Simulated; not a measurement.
## NaCl (Fm-3m): phonons and vibrational spectra

Symmetry: Fm-3m, No. 225, cubic system. The conventional cell has a = 5.602 Å, b = 5.602 Å, c = 5.602 Å, α = 90.00°, β = 90.00°, γ = 90.00°. Nearest to Na lie 6 Cl at 2.80 Å. Nearest to Cl lie 6 Na at 2.80 Å. Farther neighbours and most contacts between anions are not listed.

| Item | Value |
| --- | --- |
| method | DFT PBEsol, scalar-relativistic, plane waves, PAW |
| program | unnamed code |
| settings of one run | cutoff 420 eV, 6×6×6 k-mesh, fixed occupations, PAW set soft 2 |
| cost | 3 runs, 6.6 s in all on 4 threads of Arm Neoverse V2, shared host (the runs of this entry) |
| notes | The database entry behind the starting cell differs from later determinations by our own check (an axis about 0.4 % short against later determinations). With the macroscopic field of the longitudinal modes the top of the zone-centre spectrum lies at 255 cm⁻¹, against 166 cm⁻¹ without it. These are harmonic frequencies at zero temperature: anharmonic shifts, linewidths and thermal expansion are left out. |
| space group after relaxation (within 0.01 Å) | Fm-3m |
| volume per atom | 22.0 Å³ |
| gap on the k-mesh | 5.01 eV |
| highest optical mode at the zone centre (no LO-TO term) | 166 cm⁻¹ |
| top of the zone-centre spectrum with the field | 255 cm⁻¹ |
| lowest optical zone-centre mode | 166 cm⁻¹ |
| mean high-frequency dielectric constant | 2.57 |
| mean static dielectric constant | 6.02 |
| largest Born charge (third of the trace) | 1.09 e |
| imaginary modes at Γ (the only wavevector solved) | none |

The structure is stable against zone-centre distortions, since no mode there is imaginary; other wavevectors were not solved, so zone-boundary instabilities are untested. Without the field, the optical modes at Γ form one degenerate level at 166 cm⁻¹.

[Hosts, paths, dates, database ids (printed as entryN), source tags and the programs' standing remarks are cut or masked in the printed files.]
